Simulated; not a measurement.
# G0W0 on several functionals: MgSiN2 (Pna2_1), part 2 of 2

How much of the starting functional survives in the G0W0 gap of MgSiN2 (Pna2_1)?

G0W0 on several functionals, plane waves, PAW. Known limits of the many-body steps: not at the basis limit; coarse k mesh.

So far. Step 2 (G0W0 on LDA): The gap on the mesh goes from 4.13 eV to 5.77 eV, a correction of +1.65 eV. Between the two edge states, bare exchange in place of the xc potential would open the gap by 8.64 eV, and correlation takes back 7.00 eV.

In doubt: masses and optical values from hybrid runs of this build are listed as unsure (steps 3, 4), which bears on the screening that GW takes from such a start.

## Step 3: G0W0 on HSE06

The same correction from a different start measures what one shot leaves open.

This step: G0W0 on HSE06, plane waves, PAW; PAW set soft_1.

Input file input.yaml:

```yaml
crystal:
  lattice:
    - [5.27078, 0.0, 0.0]
    - [0.0, 6.46916, 0.0]
    - [0.0, 0.0, 4.98401]
  atoms:
    - { symbol: Mg, position: [0.08448, 0.62255, 0.9866] }
    - { symbol: Mg, position: [0.91552, 0.37745, 0.4866] }
    - { symbol: Mg, position: [0.41552, 0.12255, 0.4866] }
    - { symbol: Mg, position: [0.58448, 0.87745, 0.9866] }
    - { symbol: Si, position: [0.0693, 0.1249, 0.0] }
    - { symbol: Si, position: [0.9307, 0.8751, 0.5] }
    - { symbol: Si, position: [0.4307, 0.6249, 0.5] }
    - { symbol: Si, position: [0.5693, 0.3751, 0.0] }
    - { symbol: "N", position: [0.04855, 0.09562, 0.3472] }
    - { symbol: "N", position: [0.95145, 0.90438, 0.8472] }
    - { symbol: "N", position: [0.45145, 0.59562, 0.8472] }
    - { symbol: "N", position: [0.54855, 0.40438, 0.3472] }
    - { symbol: "N", position: [0.10859, 0.65527, 0.4102] }
    - { symbol: "N", position: [0.89141, 0.34473, 0.9102] }
    - { symbol: "N", position: [0.39141, 0.15527, 0.9102] }
    - { symbol: "N", position: [0.60859, 0.84473, 0.4102] }
kpoints:
  mp_grid: { grid: [4, 2, 4] }
hamiltonian:
  xc: hse06
  pseudopotentials: { kind: paw, paw: { folder: soft_1 } }
scf:
  occupations: { method: fixed }
gw:
  n_empty_bands: 931
  ecut_chi: 180.0
  qp_bands: [v4, c4]
  qp_kpoints: band_edges
  screening: { model: contour_deformation }
```

On the command line:

```bash
$ dft run input.yaml --threads 3 --pin off --max-ram 92160MiB --backend cuda --events-out ev --progress --plain --runs-dir out --devices 1 --max-vram 13GiB
```

Numbers of over 12 decimals in the logs are rounded to 6 here.

The log of the run:

```text
GPUs: using 1 of 1 available (devices: 1).
[...]
davidson cushion auto → on  (no smearing: the cushion is to keep the highest requested band from converging to the state above it; pin scf.eigensolver.cushion to override)
[...]
GPU FFT provider: cuFFT
GPU libraries: cuBLAS 13.8.2, cuFFT 12.4.0, cuSOLVER 12.3.4
Crystal: 16 atoms, lattice volume = 169.942 Å³
Basis set: ecut = 420 eV, 3341 PW (Γ)
Bands: 64, of which v1, the nominal top of the filled ones, is band 48 counted from 1 (47 counted from 0)
Symmetry: 4 space group operations
[...]
k-points: 18 of 32 (time reversal used)
[...]
GPU buffer pool allocated for 58320 grid points (all kernels)
[...]
SCF iter   1: F=—  HF=-13336.805917 eV  |F-HF|=—  |Δ(HF+E_count)|=         —  Δρ=1.22e-1  dr2=2.80e1  ethr=1.00e-1  ⟨swp⟩=5.8  Hψ=3962  notcnv=0
[...]
SCF iter   6: F=-13328.880708 eV  HF=-13328.880654 eV  |F-HF|=5.33e-5  |Δ(HF+E_count)|=   6.30e-4  Δρ=4.59e-4  dr2=1.87e-4  ethr=3.53e-6  ⟨swp⟩=3.0  Hψ=3008  notcnv=0
SCF 1 stopped early in 6 iterations: F = -13328.880708 eV  dr2 = 1.87e-4
[...]
GPU FFT provider: cuFFT
GPU libraries: cuBLAS 13.8.2, cuFFT 12.4.0, cuSOLVER 12.3.4
[...]
GPU buffer pool allocated for 58320 grid points (all kernels)
[...]
Frozen-core exchange: fock
[...]
Internal energy: -13332.258317 eV  (E = F + TS)
E sigma→0 (E₀):  -13332.258317 eV
Fermi energy:    7.019615 eV
[...]
--- Band table (eV; the first three rows and the last of 18) ---
  k-point 0: bands = [... 44 lower, 6.3671, 6.3898, 6.5151, 6.5590, 12.5334, 13.7994, 13.9839, 14.3997, ... 6 higher]
  k-point 1: bands = [... 44 lower, 6.1301, 6.2164, 6.3200, 6.7458, 13.3408, 13.3515, 13.9481, 14.9308, ... 6 higher]
  k-point 2: bands = [... 44 lower, 6.3010, 6.3010, 6.5640, 6.5640, 13.7281, 13.7281, 14.4065, 14.4065, ... 6 higher]
  k-point 17: bands = [... 44 lower, 6.5597, 6.5597, 6.6165, 6.6165, 13.8255, 13.8255, 14.6751, 14.6751, ... 6 higher]
  guard bands above this table: 6 of the run's 64 bands. The solve was not asked for them (output.publish_guard_bands: true or output.eigenvalues: true publishes all)
[...]
0    45      6.3671   -21.6989     2.6624   -18.5383  0.8085     5.8672     5.8689  root
     0    46      6.3898   -21.5437     2.7817   -18.2475  0.8059     5.8734     5.8754  root
     0    47      6.5151   -21.7904     2.6678   -18.6333  0.8089     6.0240     6.0257  root
     0    48      6.5590   -21.2212     2.7261   -17.9745  0.8063     6.0364     6.0384  root
     0    49     12.5334    -8.9102    -3.8779   -13.2165  0.8415    12.9627    12.9618  root
     0    50     13.7994    -6.1741    -3.9823   -10.5346  0.8468    14.1785    14.1777  root
     0    51     13.9839    -5.6383    -4.0771   -10.0816  0.8491    14.3508    14.3501  root
     0    52     14.3997    -5.5080    -4.1171    -9.9855  0.8485    14.7608    14.7600  root
[...]
17    49     13.8255    -6.2997    -4.0300   -10.7133  0.8480    14.2101    14.2092  root
    17    50     13.8255    -6.2997    -4.0300   -10.7133  0.8480    14.2101    14.2092  root
    17    51     14.6751    -6.6035    -4.0934   -11.0880  0.8421    15.0672    15.0662  root
    17    52     14.6751    -6.6035    -4.0934   -11.0880  0.8421    15.0672    15.0662  root
[key lines of the parts left out:]
Free energy (F): -13332.258317 eV
```

Run time: 4.8 min. Hardware: 1 × NVIDIA H100 80GB HBM3 (shared by 6 runs) with 3 threads of AMD EPYC 7R13 (Zen 3), shared host; peak memory 4.7 GiB; 6.1 min of CPU time.

Numbers from this step:

- bands summed: 979
- RPA ε∞ on this mesh (eigenvalues): 3.471, 3.483, 3.522
- plane waves in the screening matrix: 931
- q-points in the mesh: 32
- G0W0 gap on the mesh: 6.429 eV
- k of the valence top: 0, -0.5, -0.5
- k of the conduction bottom: 0, 0, 0
- starting gap on the mesh: 5.514 eV
- Z at the valence top: 0.8068
- Z at the conduction bottom: 0.8415
- least direct G0W0 gap on the computed points: 6.923 eV

Against the run with 4×2×4 mesh, 931 empty bands, screening to 180 eV, PAW set soft_1 files on LDA, the gap moves by +0.65 eV, while the start moved by +1.39 eV.

## Step 4: G0W0 on PBE0

This step: G0W0 on PBE0, plane waves, PAW; PAW set soft_1.

input.yaml, as its differences from that of step 3:

```diff
@@ -25,3 +25,3 @@
 hamiltonian:
-  xc: hse06
+  xc: pbe0
   pseudopotentials: { kind: paw, paw: { folder: soft_1 } }
```

The log of the run:

```text
GPUs: using 1 of 1 available (devices: 1).
[...]
GPU FFT provider: cuFFT
GPU libraries: cuBLAS 13.8.2, cuFFT 12.4.0, cuSOLVER 12.3.4
Crystal: 16 atoms, lattice volume = 169.942 Å³
Basis set: ecut = 420 eV, 3341 PW (Γ)
Bands: 64, of which v1, the nominal top of the filled ones, is band 48 counted from 1 (47 counted from 0)
Symmetry: 4 space group operations
[...]
k-points: 18 of 32 (time reversal used)
[...]
0    51     14.3479    -5.6186    -3.9758    -9.6983  0.8568    14.4518    14.4518  root
     0    52     14.7646    -5.4922    -4.0148    -9.6062  0.8563    14.8638    14.8637  root
[...]
17    49     14.1875    -6.2819    -3.9314   -10.3357  0.8558    14.3100    14.3099  root
    17    50     14.1875    -6.2819    -3.9314   -10.3357  0.8558    14.3100    14.3099  root
    17    51     15.0392    -6.5774    -3.9877   -10.6969  0.8503    15.1711    15.1710  root
    17    52     15.0392    -6.5774    -3.9877   -10.6969  0.8503    15.1711    15.1710  root
[key lines of the parts left out:]
Free energy (F): -13334.135682 eV
Fermi energy:    6.630674 eV
```

It took 5.4 min on 1 × NVIDIA H100 80GB HBM3 (shared by 6 runs) with 3 threads; peak memory 4.7 GiB; 6.7 min of CPU time.

Numbers from this step:

| Property | Result |
| --- | --- |
| bands summed | 979 |
| RPA ε∞ on this mesh (eigenvalues) | 3.305, 3.319, 3.354 |
| plane waves in the screening matrix | 931 |
| G0W0 gap on the mesh | 6.638 eV |
| k of the valence top | 0, -0.5, -0.5 |
| k of the conduction bottom | 0, 0, 0 |
| starting gap on the mesh | 6.248 eV |
| least direct G0W0 gap on the computed points | 7.135 eV |

Against the run with 4×2×4 mesh, 931 empty bands, screening to 180 eV, PAW set soft_1 files on HSE06, the gap moves by +0.21 eV, while the start moved by +0.73 eV.

## Step 5: Side by side

All on the 4×2×4 mesh with 931 empty bands and screening to 180 eV. Times are wall times on 1 × NVIDIA H100 80GB HBM3 (shared by 6 runs) with 3 threads of AMD EPYC 7R13 (Zen 3), shared host, good to a factor of about two.

```
start  starting gap (eV)  shift (eV)  G0W0 gap (eV)  RPA ε∞ (harmonic mean)  Z (valence, conduction)     time
  LDA               4.13       +1.65           5.77                    4.22               0.78, 0.82     78 s
HSE06               5.51       +0.92           6.43                    3.49               0.81, 0.84  4.8 min
 PBE0               6.25       +0.39           6.64                    3.33               0.82, 0.85  5.4 min
```

The parts of the quasiparticle energy at the two band edges (eV; QP = start + Σx + Σc − Vxc):

```
  run               edge  start      Σx     Σc     Vxc     Z     QP
  LDA        valence top   7.63  -21.42   2.91  -17.65  0.78   6.77
  LDA  conduction bottom  11.76   -9.50  -4.09  -14.37  0.82  12.54
HSE06        valence top   7.02  -21.49   2.66  -18.34  0.81   6.53
HSE06  conduction bottom  12.53   -8.91  -3.88  -13.22  0.84  12.96
 PBE0        valence top   6.63  -21.50   2.55  -18.74  0.82   6.42
 PBE0  conduction bottom  12.88   -8.90  -3.79  -12.87  0.85  13.06
```

For a hybrid start, Vxc holds its share of exact exchange.

## Step 6: Outcome

| Quantity | Value |
| --- | --- |
| G0W0@LDA | 5.77 eV (start 4.13 eV) |
| G0W0@HSE06 | 6.43 eV (start 5.51 eV) |
| G0W0@PBE0 | 6.64 eV (start 6.25 eV) |
| known limits | not at the basis limit; coarse k mesh |

What this shows: The starting gaps span 2.12 eV and the G0W0 gaps 0.86 eV. Between LDA and PBE0, 0.86 eV of the 2.12 eV survives, 41 %. PBE0 screens less than LDA (ε∞ 3.33 against 4.22). Of the 0.86 eV by which its G0W0 gap is higher, the correlation part gives +0.66 eV, and exchange with the one-particle terms, which follow the orbitals, +0.20 eV. The smallest correction, +0.39 eV, is on PBE0, the start nearest to reproducing itself. Bands and cutoff are finite, so the gap is not at the basis limit. The miss can reach some tenths of an eV and take either sign; the mesh is an error of its own. The 4×2×4 mesh is coarse for this cell (its supercell is 13 Å along the shortest edge). The RPA ε∞ on it, from the LDA start, is 4.19, 4.20 and 4.25; such meshes misread the long-range screening, most where the gap is narrow.

[Paths, hosts, dates, memory and timing lines, banners, echoed tables and standing remarks are left out of the program output.]

[Logs are printed without paths, hosts, clocks, repeated set-up lines and the standing remarks that a program may print on its own settings, such as how far it seeks lower states.]

[Runs of the session that timed out or met a known fault of the program may be left out.]

[Cells called generated may have been cut or substituted from an entry of the Crystallography Open Database or the Materials Project.]

[Hosts, paths, dates, database ids (printed as entryN), source tags and the programs' standing remarks are cut or masked in the printed files.]
